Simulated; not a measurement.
# Angle-resolved view of monolayer CeBrO, part 5 of 6

Aim: the bands that angle-resolved photoemission would see on monolayer CeBrO, and the vacuum level.

DFT, PBEsol+U, plane-wave PAW, default files, scalar-relativistic (the session's first sound run).

So far. Step 2 (The crystal that the slab is cut from): This run is spin-polarised, with a net moment of 2.00 μB a cell. Step 4 (Bands by layer): The largest force component on a free atom is 0.075 eV/Å. The relaxation held a dispersion term that this run leaves out, so the two needn't agree; the term doesn't enter the levels.

In doubt: a part-filled 4f shell, where there is one, can sit in one of many states, so energies may not be the lowest and differences between runs may mislead; derivatives with an open 4f shell can jump between states, which bears on forces and vibrations.

## (7) Before relaxation

This step: DFT, PBEsol+U, plane-wave PAW, default files, scalar-relativistic.

System of this step: CeBrO. The cell holds 6 atoms: 2 Br, 2 Ce and 2 O. Cell: a = 3.995 Å, b = 3.995 Å, c = 21.910 Å, α = 90.0°, β = 90.0°, γ = 120.0°. It derives from CeBrO. How the cell was made: sheets cut from a layered crystal; 1 sheet. Regions: L1, 1 atom (1 Br); L2, 1 atom (1 Ce); L3, 1 atom (1 O); in, 2 atoms (1 O and 1 Ce); rest, 1 atom (1 Br). Vacuum lies along c.

The unrelaxed cell shows how much of the result comes from relaxation.

input.yaml reads:

```yaml
crystal:
  lattice:
    - [3.995488121, 0.0, 0.0]
    - [-1.99774406, 3.460194213, 0.0]
    - [0.0, 0.0, 21.9100597338]
  atoms:
    - { symbol: Br, position: [0.333333333, 0.666666667, 0.657691486] }
    - { symbol: Ce, position: [0.0, 0.0, 0.567099565], spin: 1.0 }
    - { symbol: O, position: [0.666666667, 0.333333333, 0.540662637] }
    - { symbol: O, position: [0.0, 0.0, 0.459337363] }
    - { symbol: Ce, position: [0.666666667, 0.333333333, 0.432900435], spin: 1.0 }
    - { symbol: Br, position: [0.333333333, 0.666666667, 0.342308514] }
magnetization:
  spin_polarized: true
kpoints:
  mp_grid: { grid: [12, 12, 1] }
scf:
  occupations: { method: fermi_dirac, width: 0.05 }
  n_extra_bands: 9
hamiltonian:
  xc: pbesol
  pseudopotentials: { kind: paw }
  hubbard: [{ species: Ce, l: f, u_eff: 5 }]
output:
  forces: true
  write_potential: true
  volumetric_format: []
  efg: { contact_densities: true }
  dos:
    projected: true
    de: 0.05
    e_range: [-30, 12]
    method: { smearing: { sigma: 0.15, scheme: gaussian } }
  eigenstates:
    kpoints:
      - [0.33333333, 0.33333333, 0.0]
      - [0.31666667, 0.31666667, 0.0]
      - [0.3, 0.3, 0.0]
      - [0.28333333, 0.28333333, 0.0]
      - [0.26666667, 0.26666667, 0.0]
      - [0.25, 0.25, 0.0]
      # [... 40 more points ...]
      - [0.36666667, 0.26666667, 0.0]
      - [0.35, 0.3, 0.0]
    e_range: [-8.0, 4.0]
    unfold:
      supercell_matrix: [[1, 0, 0], [0, 1, 0], [0, 0, 1]]
      layers: { axis: 3, edges: [0.159744, 0.42161, 0.57839, 0.579302, 0.840256] }
```

On the command line:

```bash
$ dft run input.yaml --threads 4 --pin off --max-ram 12288MiB --backend cpu --events-out ev --progress --plain --runs-dir out
```

Numbers of over 12 decimals in the logs are rounded to 6 here.

The log of the run:

```text
[...]
Crystal: 6 atoms, lattice volume = 302.910 Å³
Basis set: ecut = 420 eV, 5977 PW (Γ), exchange–correlation on 54×54×300 points (8 copies of the dense FFT grid, shifted against one another)
Bands: 49, of which v1, the nominal top of the filled ones, is band 25 counted from 1 (24 counted from 0)
Symmetry: 12 space group operations
[...]
k-points: 19 of 144
[...]
SCF iter   1: F=—  HF=-19578.173589 eV  |F-HF|=—  |Δ(HF+E_count)|=         —  Δρ=4.00e-2 (↑3.90e-2 ↓4.00e-2)  dr2=1.87e1  dr2_m=1.23e0  M=2.000 μB ∫|m|=2.010 μB  β_m=0.30  ethr=3.10e-3  ⟨swp⟩=6.9  Hψ=8823  notcnv=0  defer=27
[...]
SCF iter   7: F=—  HF=-19574.202422 eV  |F-HF|=—  |Δ(HF+E_count)|=   5.81e-4  Δρ=7.46e-5 (↑7.46e-5 ↓5.13e-5)  dr2=4.05e-5  dr2_m=5.73e-6  M=2.000 μB ∫|m|=2.076 μB  β_m=0.84  ethr=1.69e-6  ⟨swp⟩=2.5  Hψ=3326  notcnv=0
Bands: 34, of which v1, the nominal top of the filled ones, is band 25 counted from 1 (24 counted from 0)
Symmetry: 1 space group operations
k-points: 74 of 144 (time reversal used)
[...]
SCF iter   1: F=—  HF=-19569.989416 eV  |F-HF|=—  |Δ(HF+E_count)|=         —  Δρ=1.61e-2 (↑1.61e-2 ↓4.66e-3)  dr2=1.03e0  dr2_m=2.26e-1  M=0.955 μB ∫|m|=3.038 μB  ethr=2.00e-6  ⟨swp⟩=11.1  Hψ=40129  notcnv=0
[...]
SCF iter  18: F=-19574.266012 eV  HF=-19574.266012 eV  |F-HF|=4.05e-9  |Δ(HF+E_count)|=   1.89e-9  Δρ=4.86e-7 (↑3.43e-7 ↓4.86e-7)  dr2=4.95e-9  dr2_m=1.31e-10  M=2.000 μB ∫|m|=2.147 μB  ethr=3.83e-12  ⟨swp⟩=7.0  Hψ=31926  notcnv=0
SCF 1 converged in 18 iterations: F = -19574.266012 eV  dr2 = 4.95e-9
[...]
SCF converged after 25 iterations (7 of them in the search for the orbital order of the open f shells)
[...]
Magnetization: 2.0000 μB (26.0000 up, 24.0000 down)
Absolute magnetization: 2.1092 μB (∫|ρ↑−ρ↓|, with the PAW one-centre terms)
[...]
Per-site moments (μB) at R_I (Å): [(-0.00544367, 1.255318), (0.921790, 0.973944), (-0.012899, 0.973944), (-0.012899, 0.973944), (0.921791, 0.973944), (-0.00544354, 1.255318)]
Free energy (F): -19574.266012 eV
[...]
Internal energy: -19574.266012 eV  (E = F + TS)
E sigma→0 (E₀):  -19574.266012 eV
Fermi energy:    0.947016 eV
[...]
--- Forces (eV/Å), atoms counted from 1 ---
  atom   1  Br    -0.00003337     0.00002627    -0.06615044
  atom   2  Ce    -0.00043661     0.00038223     0.61502949
  atom   3  O      0.00015161    -0.00015734    -0.14619035
  atom   4  O     -0.00024621     0.00015296     0.14611176
  atom   5  Ce     0.00053325    -0.00037803    -0.61492644
  atom   6  Br     0.00003161    -0.00002617     0.06610925
  max |Σ_I F_I| component: 1.67e-5 eV/Å
[...]
atom   1  Br V_zz =    +4.898153   η = 0.0010   by run symmetry: allowed
[...]
atom   2  Ce V_zz =    +0.977536   η = 0.0053   by run symmetry: allowed
[...]
atom   3  O  V_zz =    -1.450040   η = 0.0004   by run symmetry: allowed
[...]
atom   4  O  V_zz =    -1.450052   η = 0.0003   by run symmetry: allowed
[...]
atom   5  Ce V_zz =    +0.977345   η = 0.0055   by run symmetry: allowed
[...]
atom   6  Br V_zz =    +4.898016   η = 0.0010   by run symmetry: allowed
[...]
--- Band table (eV; the first three rows and the last of 148) ---
  k-point 0 ↑: bands = [... 21 lower, -1.2690, -1.1864, -1.1864, -1.0273, -0.1534, 3.1579, 3.5823, 3.7325, ... 5 higher]
  k-point 1 ↑: bands = [... 21 lower, -1.3305, -1.3227, -1.2183, -1.0094, -0.1551, 3.1623, 3.5148, 3.7705, ... 5 higher]
  k-point 2 ↑: bands = [... 21 lower, -1.6244, -1.4478, -1.3122, -0.9768, -0.1991, 3.1217, 3.4811, 3.8562, ... 5 higher]
  k-point 73 ↓: bands = [... 21 lower, -1.9685, -1.7535, -1.6576, 2.7860, 3.8054, 4.3645, 4.4421, 4.7252, ... 5 higher]
Occupation matrices written to <dir>
```

The job ended after 4.1 min (4 threads of Arm Neoverse V1, shared host; peak memory 1.8 GiB).

This step gave:

```
free energy                                                         : -19574.2660 eV
Fermi energy                                                        : 0.9470 eV
magnetization                                                       : 2.000 μB
absolute magnetization                                              : 2.109 μB
site moments                                                        : -0.005444, 0.9218, -0.01290, -0.01290, 0.9218, -0.005444 μB
symmetry operations                                                 : 1
gap on the k-mesh                                                   : 2.120 eV
ionisation potential, upper face                                    : 6.475 eV
upper vacuum level less the lowest empty level (Kohn–Sham affinity) : 4.356 eV
ionisation potential, lower face                                    : 6.475 eV
```

A(k,E), total, spin up over k along the path and E. Zero: valence-band maximum.

Ten even steps from '_' (0.0 eV⁻¹) to '@' (8.6 eV⁻¹), each cell a mean:
```
@@@@@@@@@@%%%%%%%%%%%%%%%%%%%%%%%%%%##%%##********##%%%%@@@@
::::::::::::::::::----==++==----::::::::::::::::::::::::::::
__________..::::::..::::::::::::::::::::....________________
______....________________________________....::......______
..::..________________________________________________..::..
____________________________________________________________
____________________________________________________________
____________________________________________________________
________________....::::::::::......________________________
----::::::::::....________________....::::::::::::::::::----
__........::::::::--==**##**==--::::::::::....::::........__
______..::--==++**##**==--==**##**++++======------::..______
%%%%@@@@%%**++****==--::::::::==****++++********##%%@@@@%%%%
**++++======::..____..::::::....__..::--------====----==++**
====----::::--==::::..........::::--==--==****++**++++======
++==++******++======++++##**++++====++**++==========++++==++
..::::::::::--==++****++++++****++==::::..__________..::::..
__________________________________________..........________
____________________________________________________________
____________________________________________________________
____________________________________________________________
____________________________________________________________
```
Columns: k along the path (Å⁻¹) from 0 to 2.48; rows upwards: E (eV) from -6.6 to 4.38.

Peaks of A(k,E) at the labelled points: for each region the eleven nearest the zero at most, each over 6 % of that point's highest, and the highest may be left out; weight and spread sum the levels within three half widths or 0.3 eV, so near peaks share levels. Peaks of the spectral function, the first 40 of 99 rows:

```csv
point,weight on,E (eV),A (1/eV),weight near the peak,rms spread of levels (eV)
K,total,-3.26,12.91,4,0.141
K,total,-2.92,25.28,4,0.01
K,total,-2.36,26.24,6,0.098
K,total,-2.16,16.7,10,0.188
K,total,-2.02,15.81,8,0.134
K,total,-1.88,19.17,10,0.159
K,total,-1.8,19.46,8,0.116
K,total,-1.72,16.62,7,0.099
K,total,-0.54,12.84,2,0.002
K,total,2.12,6.712,2,0.117
K,total,2.36,6.615,2,0.117
K,top,-3.56,3.567,0.789,0.098
K,top,-3.26,1.4,0.555,0.136
K,top,-2.92,2.525,0.38,0.01
K,top,-2.36,10.91,2.542,0.099
K,top,-2.16,6.946,4.068,0.184
K,top,-2.02,6.188,3.102,0.135
K,top,-1.88,6.648,3.219,0.142
K,top,-1.82,6.355,2.362,0.099
K,top,-0.54,1.427,0.219,0.002
K,top,3.8,1.046,0.311,0.141
K,top,4.08,1.296,0.66,0.185
K,middle,-3.56,13.49,3.406,0.125
K,middle,-3.26,10.07,2.878,0.14
K,middle,-2.92,20.14,3.227,0.01
K,middle,-2.36,4.388,0.909,0.097
K,middle,-2.16,2.765,1.844,0.197
K,middle,-2,3.416,2.667,0.144
K,middle,-1.88,5.825,3.537,0.144
K,middle,-1.7,11.71,2.885,0.075
K,middle,-0.54,9.797,1.533,0.002
K,middle,2.12,5.664,1.691,0.117
K,middle,2.36,5.571,1.691,0.117
Γ,total,-3.16,7.599,2,0.092
Γ,total,-2.98,7.236,2,0.092
Γ,total,-2.26,10.84,2,0.023
Γ,total,-1.92,6.951,1,0
Γ,total,-1.48,7.238,1,0
Γ,total,-1.1,32.85,9,0.073
Γ,total,-1.04,33.05,9,0.073
```

The planar mean, electrostatic potential oscillates, so the rows of the table below give means over windows of 1 Å about each position, cut where the curve ends. Its maxima inside the range that stand out by 2 % of the span (Å: eV): 8.3: -0.426, 11.0: 1.83, 13.6: -0.426. Its minima: 7.6: -6.63, 9.6: -12.7, 12.3: -12.7, 14.3: -6.63.

From the valence-band maximum. Table of planar mean, electrostatic potential by z; means over each step:

z (Å), planar mean, electrostatic potential (eV) and a bar from the least value:
```
        0        6.5 ##############################
        1        6.5 ##############################
        2        6.5 ##############################
        3        6.5 ##############################
        4        6.5 ##############################
        5        6.5 ##############################
        6        6.0 #############################
        7       -1.2 ################
        8       -3.5 ############
        9       -6.8 ######
       10       -9.7 #
       11        0.0 ###################
       12      -10.4 
       13       -5.9 ########
       14       -4.0 ###########
       15       -0.2 ##################
       16        6.1 #############################
       17        6.5 ##############################
       18        6.5 ##############################
       19        6.5 ##############################
       20        6.5 ##############################
       21        6.5 ##############################
```

Levels are drawn here with a half width of 0.05 eV, so heights of A(k,E) don't compare between steps with other widths.

Side by side:

```csv
quantity,this run,base run,difference
"ionisation potential, upper face (eV)",6.4753,6.3788,0.0965
upper vacuum level less the lowest empty level (Kohn–Sham affinity) (eV),4.3556,4.1025,0.253
gap on the k-mesh (eV),2.1198,2.2764,-0.157
```

The two runs differ clearly in the gap on the k-mesh: 2.12 eV against 2.28 eV.

(Continued in part 6 of 6.)

[Logs are printed without paths, hosts, clocks, repeated set-up lines and the standing remarks that a program may print on its own settings, such as how far it seeks lower states.]

[Hosts, paths, dates, database ids (printed as entryN), source tags and the programs' standing remarks are cut or masked in the printed files.]

[Maps of the electrostatic potential energy from the program leave out the sawtooth potential of an applied field or a dipole correction, so their vacuum need not be flat; work functions include it.]
